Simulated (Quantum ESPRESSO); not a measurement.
# ZrO2 (Cubic zirconia): phonons by level of theory

Wanted: the same phonon run on ZrO2 (Cubic zirconia) at several levels.

Method: DFT LDA, scalar-relativistic, plane waves, PseudoDojo norm-conserving pseudopotentials, in Quantum ESPRESSO 7.5.

The database entry behind the starting cell differs from later determinations by our own check (about 0.5 % short), so it need not match the best structure at ambient conditions.

### 1. The starting structure

The structure is cubic, space group Fm-3m (No. 225). The conventional cell has a = 5.070 Å, b = 5.070 Å, c = 5.070 Å, α = 90.00°, β = 90.00°, γ = 90.00°. Nearest to Zr lie 8 O at 2.20 Å. O has 4 Zr at 2.20 Å nearest. Farther neighbours and most contacts between anions are not listed.

### 2. A probe with smearing

Before anything dear is run, a loose run with smearing shows whether this is a metal and how far the cell is from rest.

Contents of probe.in:

```
 &control
    calculation='scf',
    prefix='x',
    outdir='./tmp',
    pseudo_dir='./pseudo',
    tprnfor=.true.,
    tstress=.true.,
    verbosity='high',
 /
 &system
    ibrav=2,
    celldm(1)=9.58091145,
    nat=3,
    ntyp=2,
    ecutwfc=84.0,
    occupations='smearing',
    smearing='gaussian',
    degauss=0.01,
 /
 &electrons
    conv_thr=1.0d-07,
    mixing_beta=0.7,
    electron_maxstep=100,
 /
ATOMIC_SPECIES
 Zr     91.2240  Zr.upf
 O      15.9990  O.upf
ATOMIC_POSITIONS crystal
 Zr     0.000000000   0.000000000   0.000000000
 O      0.750000000   0.750000000   0.750000000
 O      0.250000000   0.250000000   0.250000000
K_POINTS automatic
 6 6 6 0 0 0
```

Command:

```bash
$ OMP_NUM_THREADS=1 mpirun -n 4 pw.x -nk 4 -in probe.in > probe.out
```

The log of the run:

```text
[banners, grids, parts of the stress and lines that vanish by symmetry left out]
Program PWSCF v.7.5
     bravais-lattice index     =            2
     lattice parameter (alat)  =       9.5809  a.u.
[...]
kinetic-energy cutoff     =      84.0000  Ry
     charge density cutoff     =     336.0000  Ry
     scf convergence threshold =      1.0E-07
[...]
Exchange-correlation= SLA  PW   NOGX NOGC
                           (   1   4   0   0   0   0   0)
[...]
48 Sym. Ops., with inversion, found
[...]
(     0          1          0      )
                  (     0          0          1      )
[...]
(  0.0000000  1.0000000  0.0000000 )
                  (  0.0000000  0.0000000  1.0000000 )
[...]
(     1          0         -1      )
                  (     0          0         -1      )
[...]
(     0          1         -1      )
                  (     0          1          0      )
[...]
( -1.0000000  0.0000000  0.0000000 )
                  (  0.0000000  1.0000000  0.0000000 )
[...]
number of k points=    16  Gaussian smearing, width (Ry)=  0.0100
[...]
End of self-consistent calculation
[...]
the Fermi energy is    13.5526 ev
!    total energy              =    -167.85904884 Ry
[...]
convergence has been achieved in  11 iterations
[...]
atom    1 type  1   force =    -0.00000000   -0.00000000   -0.00000000
     atom    2 type  2   force =     0.00000000    0.00000000    0.00000000
     atom    3 type  2   force =     0.00000000    0.00000000    0.00000000
[...]
Total force =     0.000000     Total SCF correction =     0.000000
[...]
total   stress  (Ry/bohr**3)                   (kbar)     P=      -70.07
[...]
XML data file, charge density, pseudopotentials, collected wavefunctions

   JOB DONE.
```

It took 3.4 s on 4 MPI ranks of Intel Xeon 6975P-C (Granite Rapids), shared host.

Numbers from this step:

- volume per atom: 10.86 Å³
- pressure: -7.007 GPa
- gap on the k-mesh: 3.286 eV

A gap of 3.3 eV opens on this mesh, so the crystal is taken as an insulator; the start stands at -7.0 GPa.

### 3. Relaxing the cell and atoms

The relaxation runs at a cutoff a fifth above that of the response, since stress converges more slowly with the basis than frequencies do. Forces and stress are brought to rest with tight thresholds.

Contents of relax.in:

```
 &control
    calculation='vc-relax',
    prefix='x',
    outdir='./tmp',
    pseudo_dir='./pseudo',
    tprnfor=.true.,
    tstress=.true.,
    forc_conv_thr=2.0d-05,
    etot_conv_thr=1.0d-07,
    nstep=40,
 /
 &system
    ibrav=2,
    celldm(1)=9.58091145,
    nat=3,
    ntyp=2,
    ecutwfc=101,
    occupations='fixed',
    nbnd=14,
 /
 &electrons
    conv_thr=1.0d-11,
    mixing_beta=0.7,
    electron_maxstep=100,
 /
 &ions
 /
 &cell
    press_conv_thr=0.2,
 /
ATOMIC_SPECIES
 Zr     91.2240  Zr.upf
 O      15.9990  O.upf
ATOMIC_POSITIONS crystal
 Zr     0.000000000   0.000000000   0.000000000
 O      0.750000000   0.750000000   0.750000000
 O      0.250000000   0.250000000   0.250000000
K_POINTS automatic
 8 8 8 0 0 0
```

Command:

```bash
$ OMP_NUM_THREADS=1 mpirun -n 4 pw.x -nk 4 -in relax.in > relax.out
```

The log of the run:

```text
[banners, grids, parts of the stress and lines that vanish by symmetry left out]
[banner, memory and clock lines left out]
Program PWSCF v.7.5

[...]
kinetic-energy cutoff     =     101.0000  Ry
     charge density cutoff     =     404.0000  Ry
     scf convergence threshold =      1.0E-11
[...]
energy convergence thresh.=      1.0E-07
     force convergence thresh. =      2.0E-05
     press convergence thresh. =      2.0E-01
     Exchange-correlation= SLA  PW   NOGX NOGC
                           (   1   4   0   0   0   0   0)
[...]
48 Sym. Ops., with inversion, found
[...]
number of k points=    29
[...]
End of self-consistent calculation
[...]
highest occupied, lowest unoccupied level (ev):    12.0502   15.3362
!    total energy              =    -167.85909392 Ry
[...]
convergence has been achieved in  13 iterations
[...]
atom    1 type  1   force =    -0.00000000   -0.00000000    0.00000000
     atom    2 type  2   force =    -0.00000000    0.00000000   -0.00000000
     atom    3 type  2   force =     0.00000000   -0.00000000    0.00000000
     Total force =     0.000000     Total SCF correction =     0.000000
[...]
total   stress  (Ry/bohr**3)                   (kbar)     P=      -69.57
[...]
number of bfgs steps    =   0
[...]
CELL_PARAMETERS (alat=  9.58091145)
[...]
ATOMIC_POSITIONS (crystal)
Zr               0.0000000000       -0.0000000000       -0.0000000000
O                0.7500000000        0.7500000000        0.7500000000
O                0.2500000000        0.2500000000        0.2500000000
[...]
New effective cutoffs (rho, wfc):  413.56  103.42
[...]
End of self-consistent calculation
[...]
highest occupied, lowest unoccupied level (ev):    12.6494   16.0293
!    total energy              =    -167.86037606 Ry
[...]
convergence has been achieved in  10 iterations
[...]
atom    1 type  1   force =     0.00000000    0.00000000    0.00000000
     atom    2 type  2   force =     0.00000000    0.00000000    0.00000000
     atom    3 type  2   force =     0.00000000    0.00000000   -0.00000000
     Total force =     0.000000     Total SCF correction =     0.000000
[...]
total   stress  (Ry/bohr**3)                   (kbar)     P=       23.53
[...]
number of bfgs steps    =   1
[...]
CELL_PARAMETERS (alat=  9.58091145)
[...]
ATOMIC_POSITIONS (crystal)
Zr               0.0000000000       -0.0000000000       -0.0000000000
[...]
New effective cutoffs (rho, wfc):  411.12  102.81
[...]
End of self-consistent calculation
[...]
highest occupied, lowest unoccupied level (ev):    12.4982   15.8549
!    total energy              =    -167.86051993 Ry
[...]
convergence has been achieved in  10 iterations
[...]
atom    1 type  1   force =    -0.00000000   -0.00000000   -0.00000000
     atom    2 type  2   force =    -0.00000000   -0.00000000   -0.00000000
     atom    3 type  2   force =     0.00000000    0.00000000    0.00000000
     Total force =     0.000000     Total SCF correction =     0.000000
[...]
total   stress  (Ry/bohr**3)                   (kbar)     P=       -1.02
[...]
number of bfgs steps    =   2
[...]
CELL_PARAMETERS (alat=  9.58091145)
[...]
ATOMIC_POSITIONS (crystal)
[...]
New effective cutoffs (rho, wfc):  411.22  102.83
[...]
End of self-consistent calculation
[...]
highest occupied, lowest unoccupied level (ev):    12.5045   15.8622
!    total energy              =    -167.86052021 Ry
[...]
convergence has been achieved in   8 iterations
[...]
atom    1 type  1   force =    -0.00000000   -0.00000000   -0.00000000
     atom    2 type  2   force =    -0.00000000   -0.00000000    0.00000000
     atom    3 type  2   force =    -0.00000000   -0.00000000   -0.00000000
     Total force =     0.000000     Total SCF correction =     0.000000
[...]
total   stress  (Ry/bohr**3)                   (kbar)     P=       -0.01
[...]
number of bfgs steps    =   3
[...]
small trust_radius: resetting bfgs history
[...]
CELL_PARAMETERS (alat=  9.58091145)
[...]
ATOMIC_POSITIONS (crystal)
[...]
New effective cutoffs (rho, wfc):  411.22  102.83
[...]
End of self-consistent calculation
[...]
highest occupied, lowest unoccupied level (ev):    12.5046   15.8623
!    total energy              =    -167.86052021 Ry
[...]
convergence has been achieved in   2 iterations
[...]
atom    1 type  1   force =    -0.00000000   -0.00000000    0.00000000
     atom    2 type  2   force =     0.00000000    0.00000000    0.00000000
     atom    3 type  2   force =    -0.00000000   -0.00000000   -0.00000000
     Total force =     0.000000     Total SCF correction =     0.000000
[...]
total   stress  (Ry/bohr**3)                   (kbar)     P=        0.01
[...]
bfgs converged in   5 scf cycles and   4 bfgs steps
[...]
End of BFGS Geometry Optimization
     Final enthalpy           =    -167.8605202055 Ry
     File ./tmp/x.bfgs deleted, as requested
[...]
CELL_PARAMETERS (alat=  9.58091145)
[...]
ATOMIC_POSITIONS (crystal)
[...]
O                0.7500000000        0.7500000000        0.7500000000
O                0.2500000000        0.2500000000        0.2500000000
[...]
Final scf calculation at the relaxed structure.
[...]
kinetic-energy cutoff     =     101.0000  Ry
     charge density cutoff     =     404.0000  Ry
     scf convergence threshold =      1.0E-13
[...]
press convergence thresh. =      2.0E-01
     Exchange-correlation= SLA  PW   NOGX NOGC
                           (   1   4   0   0   0   0   0)
[...]
48 Sym. Ops., with inversion, found
[...]
number of k points=    29
[...]
End of self-consistent calculation
[...]
highest occupied, lowest unoccupied level (ev):    12.5046   15.8623
!    total energy              =    -167.86051742 Ry
[...]
convergence has been achieved in  25 iterations
[...]
atom    1 type  1   force =     0.00000000    0.00000000    0.00000000
     atom    2 type  2   force =     0.00000000    0.00000000   -0.00000000
     atom    3 type  2   force =     0.00000000    0.00000000   -0.00000000
     Total force =     0.000000     Total SCF correction =     0.000000
[...]
total   stress  (Ry/bohr**3)                   (kbar)     P=        0.01
[...]
XML data file, charge density, pseudopotentials, collected wavefunctions
```

Run time: 32 s. Hardware: 4 MPI ranks; 2.1 min of CPU time.

Step by step:

| step | energy less that of the first step (eV) | largest force (eV/Å) | pressure (GPa) | volume (Å³) |
| --- | --- | --- | --- | --- |
| 1 | 0.0000 | 0.0000 | -6.96 | 32.58 |
| 2 | -0.0174 | 0.0000 | 2.35 | 31.44 |
| 3 | -0.0194 | 0.0000 | -0.10 | 31.72 |
| 4 | -0.0194 | 0.0000 | 0.00 | 31.71 |
| 5 | -0.0194 | 0.0000 | 0.00 | 31.71 |
| 6 | -0.0194 | 0.0000 | 0.00 | 31.71 |

| conventional cell, symmetrised | before | after | change |
| --- | --- | --- | --- |
| a (Å) | 5.070 | 5.024 | -0.9 % |
| b (Å) | 5.070 | 5.024 | -0.9 % |
| c (Å) | 5.070 | 5.024 | -0.9 % |
| volume (Å³/atom) | 10.86 | 10.57 | -2.7 % |

The relaxed structure:

```cif
data_structure
_symmetry_space_group_name_H-M 'P 1'
_symmetry_Int_Tables_number 1
_cell_length_a 3.5527
_cell_length_b 3.5527
_cell_length_c 3.5527
_cell_angle_alpha 60.000
_cell_angle_beta 60.000
_cell_angle_gamma 60.000
_cell_volume 31.71
loop_
_atom_site_label
_atom_site_type_symbol
_atom_site_fract_x
_atom_site_fract_y
_atom_site_fract_z
_atom_site_occupancy
Zr1 Zr 0.00000 0.00000 0.00000 1
O2 O 0.75000 0.75000 0.75000 1
O3 O 0.25000 0.25000 0.25000 1
```

The last row of the table of steps is pw.x's closing run on a basis chosen anew for the final cell, so its energy can jump.

Read from the output:

| Item | Value |
| --- | --- |
| volume per atom | 10.57 Å³ |
| pressure | 0.001 GPa |
| gap on the k-mesh | 3.358 eV |

The volume changes by -2.7 % from the cell with which this run began.

### 4. Ground state

Perturbation theory inherits every error of the wavefunctions, so the threshold is set near the limit of the arithmetic. With a gap, occupations are fixed, which also allows the response to an electric field.

Contents of scf.in:

```
 &control
    calculation='scf',
    prefix='x',
    outdir='./tmp',
    pseudo_dir='./pseudo',
    tprnfor=.true.,
    tstress=.true.,
 /
 &system
    ibrav=2,
    celldm(1)=9.49455726,
    nat=3,
    ntyp=2,
    ecutwfc=84.0,
    occupations='fixed',
    nbnd=14,
 /
 &electrons
    conv_thr=1.0d-12,
    mixing_beta=0.7,
    electron_maxstep=100,
 /
ATOMIC_SPECIES
 Zr     91.2240  Zr.upf
 O      15.9990  O.upf
ATOMIC_POSITIONS crystal
 Zr     0.000000000   0.000000000   0.000000000
 O      0.750000000   0.750000000   0.750000000
 O      0.250000000   0.250000000   0.250000000
K_POINTS automatic
 8 8 8 0 0 0
```

Command:

```bash
$ OMP_NUM_THREADS=1 mpirun -n 4 pw.x -nk 4 -in scf.in > scf.out
```

The log of the run:

```text
[banners, grids, parts of the stress and lines that vanish by symmetry left out]
[banner, memory and clock lines left out]
Program PWSCF v.7.5

[...]
kinetic-energy cutoff     =      84.0000  Ry
     charge density cutoff     =     336.0000  Ry
     scf convergence threshold =      1.0E-12
[...]
Exchange-correlation= SLA  PW   NOGX NOGC
                           (   1   4   0   0   0   0   0)
[...]
48 Sym. Ops., with inversion, found
[...]
number of k points=    29
[...]
End of self-consistent calculation
[...]
highest occupied, lowest unoccupied level (ev):    12.5046   15.8623
!    total energy              =    -167.86047479 Ry
[...]
convergence has been achieved in  16 iterations
[...]
atom    1 type  1   force =     0.00000000    0.00000000    0.00000000
     atom    2 type  2   force =     0.00000000    0.00000000    0.00000000
     atom    3 type  2   force =     0.00000000    0.00000000    0.00000000
     Total force =     0.000000     Total SCF correction =     0.000000
[...]
total   stress  (Ry/bohr**3)                   (kbar)     P=       -0.43
[...]
XML data file, charge density, pseudopotentials, collected wavefunctions
```

The job ended after 5.9 s (4 MPI ranks; 23 s of CPU time).

This step gave:

* pressure: -0.04300 GPa

The cell stands at -0.043 GPa, close enough for phonons.

[end of part 1 of 6]

[Host names and launcher messages were left out of these logs when they were recorded.]

[Logs are printed without paths, hosts, clocks, repeated set-up lines and the standing remarks that a program may print on its own settings, such as how far it seeks lower states.]

[Hosts, paths, dates, database ids (printed as entryN), source tags and the programs' standing remarks are cut or masked in the printed files.]
